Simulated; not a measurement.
# V_F in LiF (Fm-3m), charge 0, part 2 of 3

How does the lattice of LiF (Fm-3m) respond to V_F at charge 0, and which states lie at the filling edge? The model is a cell of 54 host atoms with 1 F taken out.

Plane-wave PAW DFT, PBEsol and HSE06; relaxation and single points of a defect supercell.

So far: Set-up; Geometry, PBEsol.

## 3. Geometry, HSE06

Level of this step: plane-wave PAW DFT, HSE06; relaxation of all atoms of a supercell; PAW set soft_1.

A change of functional changes the forces, most of all where a carrier localises, so the structure is relaxed again under HSE06.

The sampling is now the zone centre alone.

The input, q0_M1.hrelax/input.yaml:

```yaml
crystal:
  checkpoint: "../q0_M1.relax.run"
  host: checkpoint
basis:
  ecutwfc: 420
  xc_grid: 2
hamiltonian:
  xc: hse06
  pseudopotentials: { kind: paw, paw: { folder: soft_1 } }
kpoints:
  mp_grid: { grid: [1, 1, 1] }
magnetization:
  spin_polarized: true
  initial_magnetization: 1
  spin_locking: { lock_magnetization: hard }
scf:
  occupations: { method: fixed }
  max_iter: 60
output:
  forces: true
  charged_corrections:
    epsilon: 2.09
    static_epsilon: 9.46
    defect_position: [0.5, 0.5, 0.5]
relax:
  f_tol: 0.03
  max_steps: 40
  escape_saddle: false
checkpoint:
  read: "../q0_M1.relax.run"
  write: "../q0_M1.hrelax.run"
  compress: false
  write_wavefunctions: true
  write_every: 100000
```

Run with:

```
$ dft run input.yaml --threads 4 --pin off --max-ram 14131MiB --backend cpu --events-out ev --progress --plain --runs-dir out
```

Numbers of over 12 decimals in the logs are rounded to 6 here.

The log of the run:

```text
[...]
Warning: checkpoint.read: hamiltonian.xc differs: saved pbesol, current hse06; the SCF iterates under this deck's functional from the saved state
crystal.checkpoint: the structure is that of <dir>, a `relax` run, at its step 4: its result, under pbesol at a charge of 0 e; 53 atoms read, 0 with a starting moment; this deck's functional is hse06; crystal.structure_sha256 for this input is
exact exchange: scf.exx.singularity resolves to wigner_seitz, which cuts the screened interaction at the faces of the exchange supercell's Wigner-Seitz cell, so that each pair interacts once, at the shortest of its separations (the periodic images that this [...]
[...]
davidson cushion auto → on  (no smearing: the cushion is to keep the highest requested band from converging to the state above it; pin scf.eigensolver.cushion to override)
Crystal: 53 atoms, lattice volume = 434.138 Å³
Basis set: ecut = 420 eV, 8441 PW (Γ), exchange–correlation on 120×120×120 points (8 copies of the dense FFT grid, shifted against one another)
Bands: 185, of which v1, the nominal top of the filled ones, is band 132 counted from 1 (131 counted from 0)
Symmetry: 1 space group operations
[...]
k-points: 1
[...]
Starting moments: Σ|m| = 1 μB on 53 of 53 sites; this step starts from the density that it was given
[...]
SCF iter   7: F=-26623.605333 eV  HF=-26623.605333 eV  |F-HF|=2.56e-8  |Δ(HF+E_count)|=   1.62e-6  Δρ=2.94e-6 (↑2.94e-6 ↓2.60e-6)  dr2=3.62e-8  dr2_m=1.56e-8  M=1.000 μB ∫|m|=1.014 μB  ethr=2.72e-10  ⟨swp⟩=5.0  Hψ=1177  notcnv=0
SCF 1 converged in 7 iterations: F = -26623.605333 eV  dr2 = 3.62e-8
[...]
Exchange kernel: α = 0.2500, screened, ω = 0.2079 Å⁻¹, Wigner–Seitz truncation, v(0) = 756.1773 eV·Å³, q-mesh 1×1×1, nearest image of the exchange supercell L = 8.50 Å, pair-density grid 36×36×36, without the augmentation charges, whose exchange is taken in [...]
Frozen-core exchange: fock
[...]
SCF iter   7: F=-26622.437425 eV  HF=-26622.437425 eV  |F-HF|=3.21e-8  |Δ(HF+E_count)|=   8.75e-6  Δρ=5.11e-6 (↑5.11e-6 ↓4.34e-6)  dr2=3.15e-7  dr2_m=1.61e-8  M=1.000 μB ∫|m|=1.017 μB  ethr=1.79e-8  ⟨swp⟩=4.0  Hψ=1046  notcnv=0
SCF 2 stopped early in 7 iterations: F = -26622.437425 eV  dr2 = 3.15e-7
  Residual-converged pass: ⟨swp⟩=2.5  Hψ=1024  notcnv=0  max |occ|·‖R‖ = 6.4e-6 eV (tolerance 6.7e-6 eV)  dr2=3.01e-7  dr2_m=1.62e-8  dr2_onsite=1.63e-8  max |Δocc| = 0.0e0
hybrid outer 1: dexx = +6.253e-2 eV, tail = 1.11e-4 eV
SCF iter   1: F=—  HF=-26622.439113 eV  |F-HF|=—  |Δ(HF+E_count)|=         —  Δρ=1.99e-5 (↑1.99e-5 ↓1.95e-5)  dr2=2.69e-6  dr2_m=1.83e-9  M=1.000 μB ∫|m|=1.017 μB  β_m=0.30  ethr=2.11e-7  ⟨swp⟩=3.0  Hψ=964  notcnv=0
[...]
SCF iter   4: F=-26622.439114 eV  HF=-26622.439114 eV  |F-HF|=5.97e-9  |Δ(HF+E_count)|=   1.12e-7  Δρ=1.87e-6 (↑1.87e-6 ↓1.78e-6)  dr2=2.09e-8  dr2_m=6.45e-11  M=1.000 μB ∫|m|=1.017 μB  ethr=1.18e-10  ⟨swp⟩=4.0  Hψ=1028  notcnv=0  defer=1
SCF 3 converged in 4 iterations: F = -26622.439114 eV  dr2 = 2.09e-8
[...]
hybrid outer 2: dexx = +9.532e-7 eV, tail = 6.98e-8 eV, Δε = 5.65e-4 eV (about 1.53e-5 eV left of the loop's levels), ΔF = 9.35e-4 eV/Å (tail 1.82e-4)
this state was not tested for a lower state beside it, because the functional holds exact exchange (a hybrid, or Hartree-Fock), whose exchange loop this test does not read (fock_operator); [...]
relax step   1: F+E_penalty+E_count = -26622.43911393 eV  Δ(F+E_penalty+E_count) = +0.000e0 eV  max|allowed force component| = 2.309e-2 eV/Å  Δτ_max = 0.0000 Å  (18 SCF iters, accepted)
hybrid SCF converged: 2 outer / 11 inner (+7 warm-up), last move |dexx| = 9.53e-7 eV, tail = 6.98e-8 eV
Magnetization: 1.0000 μB (132.0000 up, 131.0000 down)
Absolute magnetization: 1.0166 μB (∫|ρ↑−ρ↓|, with the PAW one-centre terms)
[...]
Per-site moments (μB) at R_I (Å): [(3.4685100902286524e-5, 0.824813), (7.517352024141278e-5, 0.825618), (0.000484432, 0.822921), [... 50 left out ...]
Free energy (F): -26622.439114 eV
[...]
Internal energy: -26622.439114 eV  (E = F + TS)
E sigma→0 (E₀):  -26622.439114 eV
Fermi energy:    6.120674 (↑ 6.120674, ↓ -0.837384) eV
[...]
--- Forces (eV/Å), atoms counted from 1 ---
  atom   1  Li    -0.00361434    -0.00079161    -0.00210986
  atom   2  F     -0.00529575    -0.00391874     0.00535203
  [... 7 atoms left out ...]
  atom  10  F      0.00141708     0.00359254    -0.00087256
  [... 1 atom left out ...]
  atom  12  F      0.00237199    -0.00021814    -0.00015457
  [... 15 atoms left out ...]
  atom  28  Li     0.00309455    -0.00378214    -0.01833151
  atom  29  F     -0.00458693    -0.00417310    -0.00964332
  [... 2 atoms left out ...]
  atom  32  Li     0.00320225    -0.01369719     0.00287819
  atom  33  F     -0.00179922    -0.00376214    -0.00303777
  atom  34  Li     0.01569247     0.00041616    -0.00202545
  [... 9 atoms left out ...]
  atom  44  Li    -0.02308510    -0.00130510     0.00256967
  [... 1 atom left out ...]
  atom  46  Li     0.00390651     0.01977994     0.00086050
  [... 3 atoms left out ...]
  atom  50  Li     0.00760683    -0.00233760     0.01952749
  [... 3 atoms left out ...]
  max |Σ_I F_I| component: 8.44e-6 eV/Å
--- Band table (eV) ---
[...]
guard bands above this table: 17 of the run's 185 bands. The solve was not asked for them (output.publish_guard_bands: true or output.eigenvalues: true publishes all)
--- Relaxed structure (1 steps of the walk, 1 accepted, 0 SCFs on fresh bases) ---
  F+E_penalty+E_count = -26622.43911393 eV   max|allowed force component| = 2.309e-2 eV/Å
  atoms:
    - { symbol: Li, position: [0.000187, 6.510153409042919e-5, -0.000175] }
    - { symbol: F, position: [0.166760, 0.166382, 0.166420] }
    [... 7 atoms left out ...]
    - { symbol: F, position: [0.166058, 0.499937, 0.499576] }
    [... 1 atom left out ...]
    - { symbol: F, position: [0.166205, 0.499783, 0.833847] }
    [... 15 atoms left out ...]
    - { symbol: Li, position: [0.330109, 0.329401, 0.669966] }
    - { symbol: F, position: [0.500453, 0.500031, 0.833923] }
    [... 2 atoms left out ...]
    - { symbol: Li, position: [0.329726, 0.670229, 0.329204] }
    - { symbol: F, position: [0.500348, 0.834038, 0.499684] }
    - { symbol: Li, position: [0.329924, 0.670330, 0.669935] }
    [... 9 atoms left out ...]
    - { symbol: Li, position: [0.670349, 0.329617, 0.329538] }
    [... 1 atom left out ...]
    - { symbol: Li, position: [0.670696, 0.329537, 0.669896] }
    [... 3 atoms left out ...]
    - { symbol: Li, position: [0.671075, 0.669878, 0.329077] }
    [... 3 atoms left out ...]
```

Elapsed: 65 s, on 4 threads of Arm Neoverse V1, shared host; peak memory 1.2 GiB.

No atom moved by 0.005 Å in the relaxation.

The largest force component ends at 0.0231 eV/Å, within the tolerance of 0.03 eV/Å.

## 4. Single point on the relaxed structure

Exact exchange opens the gap and lessens the self-interaction that spreads bound carriers; this run is a single point that starts from the saved hybrid relaxation. This run also reports how far each state near the gap is spread, and the spin density at the nuclei.

The input, q0_M1.hyb/input.yaml:

```yaml
crystal:
  checkpoint: "../q0_M1.hrelax.run"
  host: checkpoint
basis:
  ecutwfc: 420
  xc_grid: 2
hamiltonian:
  xc: hse06
  pseudopotentials: { kind: paw, paw: { folder: soft_1 } }
kpoints:
  mp_grid: { grid: [1, 1, 1] }
magnetization:
  spin_polarized: true
  initial_magnetization: 1
  spin_locking: { lock_magnetization: hard }
scf:
  occupations: { method: fixed }
  max_iter: 60
output:
  forces: true
  charged_corrections:
    epsilon: 2.09
    static_epsilon: 9.46
    defect_position: [0.5, 0.5, 0.5]
  eigenvalues: true
  eigenstates: { localisation: true }
  populations: true
  efg: {}
  write_density: true
  write_potential: true
  volumetric_format: npy
checkpoint:
  read: "../q0_M1.hrelax.run"
  write: "../q0_M1.hyb.run"
  compress: false
  write_wavefunctions: false
  write_every: 100000
```

The log of the run:

```text
[...]
Crystal: 53 atoms, lattice volume = 434.138 Å³
Basis set: ecut = 420 eV, 8441 PW (Γ), exchange–correlation on 120×120×120 points (8 copies of the dense FFT grid, shifted against one another)
Bands: 185, of which v1, the nominal top of the filled ones, is band 132 counted from 1 (131 counted from 0)
Symmetry: 1 space group operations
[...]
k-points: 1
[...]
Stability of the state it starts from, as read at its close in the collinear treatment: not read, because the functional holds exact exchange (a hybrid, or Hartree-Fock), whose exchange loop this test does not read (fock_operator); its run was given moments
[...]
Frozen-core exchange: fock
[...]
atom  46  Li V_zz =    -0.015592   η = 0.0862   by run symmetry: allowed
[...]
atom  50  Li V_zz =    -0.015363   η = 0.1236   by run symmetry: allowed
[...]
--- Band table (eV) ---
[...]
--- Löwdin populations: 53 sites ---
  site symbol       q [e]    m [muB]
     0     Li      2.2096     0.0026
     1      F      7.7432     0.0001
  [... 7 atoms left out ...]
     9      F      7.7448     0.0082
  [... 1 atom left out ...]
    11      F      7.7448     0.0082
  [... 15 atoms left out ...]
    27     Li      2.2879     0.1042
    28      F      7.7448     0.0082
  [... 2 atoms left out ...]
    31     Li      2.2877     0.1039
    32      F      7.7448     0.0082
    33     Li      2.2879     0.1042
  [... 9 atoms left out ...]
    43     Li      2.2884     0.1047
  [... 1 atom left out ...]
    45     Li      2.2881     0.1045
  [... 3 atoms left out ...]
    49     Li      2.2881     0.1044
  [... 3 atoms left out ...]
  spilling = 0.005693 (of n_electrons = 263.000000)
[key lines of the parts left out:]
Magnetization: 1.0000 μB (132.0000 up, 131.0000 down)
Free energy (F): -26622.439114 eV
Fermi energy:    6.120679 (↑ 6.120679, ↓ -0.837350) eV
```

The job ended after 58 s (4 threads; peak memory 1.1 GiB; 3.6 min of CPU time).

The column dr2 measures how far the density is from self-consistency, as an energy; F and HF (Harris–Foulkes) agree once it is small.

Under HSE06 at the zone centre alone the largest force component on this structure is 0.02 eV/Å.

States next to the filling edge at the first k-point, on the run's own zero (eigenstates.tsv). The participation number counts the atoms that a state is spread over, of 53; bands count from 0.

```tsv
spin	band	energy (eV)	occupation	participation	largest share on	share
down	125	-0.975	1.00	17.1	F26	0.09
down	126	-0.975	1.00	15.9	F33	0.09
down	127	-0.975	1.00	17.5	F16	0.09
down	128	-0.838	1.00	26.6	F2	0.05
down	129	-0.838	1.00	26.8	F8	0.05
down	130	-0.837	1.00	26.7	F20	0.05
down	131	8.651	0.00	10.8	Li44	0.12
down	132	11.086	0.00	47.8	Li1	0.04
down	133	12.188	0.00	38.0	Li32	0.05
down	134	12.190	0.00	39.7	Li50	0.04
down	135	12.191	0.00	38.6	Li44	0.05
up	126	-0.988	1.00	14.5	F8	0.12
up	127	-0.987	1.00	14.2	F35	0.14
up	128	-0.843	1.00	26.2	F2	0.05
up	129	-0.843	1.00	26.5	F8	0.05
up	130	-0.843	1.00	26.3	F20	0.05
up	131	6.121	1.00	9.2	Li44	0.13
up	132	11.017	0.00	49.0	Li1	0.03
up	133	11.951	0.00	27.0	Li32	0.08
up	134	11.953	0.00	27.1	Li50	0.08
up	135	11.954	0.00	25.7	Li34	0.10
up	136	12.375	0.00	33.8	F20	0.05
```

Under HSE06 at the zone centre alone, the highest filled state is spin up, spread over 9 of 53 atoms, and the lowest empty one, 2.53 eV above it, is spin down, spread over 11 of 53 atoms.

Löwdin populations of the atoms near the centre, and their excess over far atoms of the same element, which can also hold differences between inequivalent host sites (the log counts sites from 0):

```tsv
atom	distance from the centre (Å)	electrons	excess
Li34	2.04	2.288	0.077
Li28	2.05	2.288	0.077
Li46	2.05	2.288	0.077
Li44	2.05	2.288	0.078
Li50	2.05	2.288	0.077
Li32	2.05	2.288	0.077
F12	2.84	7.745	0.001
F33	2.84	7.745	0.001
```

The largest moments in the atoms' spheres: Li44 0.02, Li46 0.02, Li50 0.02, Li28 0.02, Li34 0.02, Li32 0.02 μB.

Contact couplings A = (2/3) μ0 ge μB gN μN ρs / (2S h), for each element's most abundant magnetic isotope:

```tsv
atom	isotope	distance from the centre (Å)	contact spin density (e/Å³)	A (MHz)
F39	19F	2.84	0.243	151.6
F33	19F	2.84	0.243	151.3
F26	19F	2.84	0.243	151.2
F12	19F	2.84	0.242	151.0
F31	19F	2.84	0.242	151.0
F24	19F	2.84	0.242	150.9
F43	19F	2.85	0.242	150.8
F10	19F	2.84	0.242	150.7
F29	19F	2.84	0.242	150.7
F16	19F	2.84	0.241	150.4
```

Spin density in the ac plane at fractional y = 0.500, through the centre, with atoms of F within 0.45 Å of it.

Values in e/Å³, 13 rows by 16 columns, each cell a mean:
```
0.002 0.002 0.001 0.000 0.000 0.000 0.000 0.002 0.002 0.001 0.000 0.000 0.000 0.000 0.000 0.001
0.001 0.002 0.003 0.003 0.000 0.000 0.000 0.004 0.004 0.001 0.000 0.000 0.000 0.000 0.000 0.000
0.000 0.000 0.006 0.020 0.001 0.002 0.001 0.008 0.018 0.001 0.000 0.000 0.000 0.000 0.000 0.000
0.000 0.000 0.000 0.001 0.003 0.012 0.017 0.012 0.004 0.001 0.000 0.000 0.000 0.000 0.000 0.000
0.000 0.000 0.000 0.002 0.012 0.031 0.048 0.050 0.035 0.015 0.004 0.000 0.000 0.000 0.000 0.000
0.001 0.001 0.003 0.003 0.010 0.037 0.068 0.084 0.076 0.050 0.019 0.002 0.004 0.002 0.001 0.001
0.002 0.002 0.006 0.020 0.003 0.023 0.058 0.087 0.094 0.077 0.042 0.011 0.008 0.018 0.003 0.002
0.001 0.001 0.000 0.001 0.000 0.006 0.028 0.056 0.075 0.072 0.049 0.021 0.003 0.001 0.000 0.001
0.000 0.000 0.000 0.000 0.000 0.001 0.005 0.017 0.032 0.040 0.032 0.015 0.004 0.000 0.000 0.000
0.000 0.000 0.000 0.000 0.000 0.000 0.000 0.003 0.004 0.009 0.009 0.004 0.002 0.002 0.000 0.000
0.000 0.000 0.000 0.000 0.000 0.000 0.000 0.009 0.019 0.001 0.001 0.000 0.010 0.018 0.000 0.000
0.001 0.000 0.000 0.000 0.000 0.000 0.001 0.002 0.002 0.000 0.000 0.000 0.000 0.001 0.003 0.001
0.001 0.001 0.000 0.000 0.000 0.000 0.001 0.002 0.002 0.001 0.000 0.000 0.000 0.000 0.001 0.002
```
Columns run along a (8.5 Å), rows up along c (8.5 Å). Atoms in or near the plane, at fractional coordinates: F at (0.17, 0.17), F at (0.17, 0.50), F at (0.17, 0.83), F at (0.50, 0.17), F at (0.50, 0.83), F at (0.83, 0.17), F at (0.83, 0.50), F at (0.83, 0.83).

Electrostatic potential energy in the ac plane at fractional y = 0.500, through the centre, with atoms of F within 0.45 Å of it. With pseudopotentials it is smooth inside the atoms' cores, unlike the true potential.

Ten even steps from '0' (-39 eV) to '9' (9 eV), each cell a mean:
```
999999999999999999999999
997689999976899999768999
994127999941279999413799
994003899940028999500389
998201799982016999820169
999854899998547999985479
999999999999999999999999
999999999999999999999999
999999999999999999999999
997789999999999999878999
994127999999999999412799
994003899999999999500289
998201799999999999820169
999844799999999999984479
999999999999999999999999
999999999999999999999999
999999999999999999999999
997789999977899999878999
994127999941379999413799
995002899940028999500289
998301699982017999820169
999844799998447999984479
999999999999999999999999
999999999999999999999999
```
Columns run along a (8.5 Å; values clipped at the 3rd and 97th percentile), rows up along c (8.5 Å). Atoms in or near the plane, at fractional coordinates: F at (0.17, 0.17), F at (0.17, 0.50), F at (0.17, 0.83), F at (0.50, 0.17), F at (0.50, 0.83), F at (0.83, 0.17), F at (0.83, 0.50), F at (0.83, 0.83).

(Part 2 of 3 ends here.)

[Logs are printed without paths, hosts, clocks, repeated set-up lines and the standing remarks that a program may print on its own settings, such as how far it seeks lower states.]

[Hosts, paths, dates, database ids (printed as entryN), source tags and the programs' standing remarks are cut or masked in the printed files.]

[A defect's name tells the site on which it was built; relaxed atoms can leave that site.]

[For some hosts the program warned that the k-mesh of the response run may be too coarse for force constants and the static dielectric constant; such warnings are not shown here.]
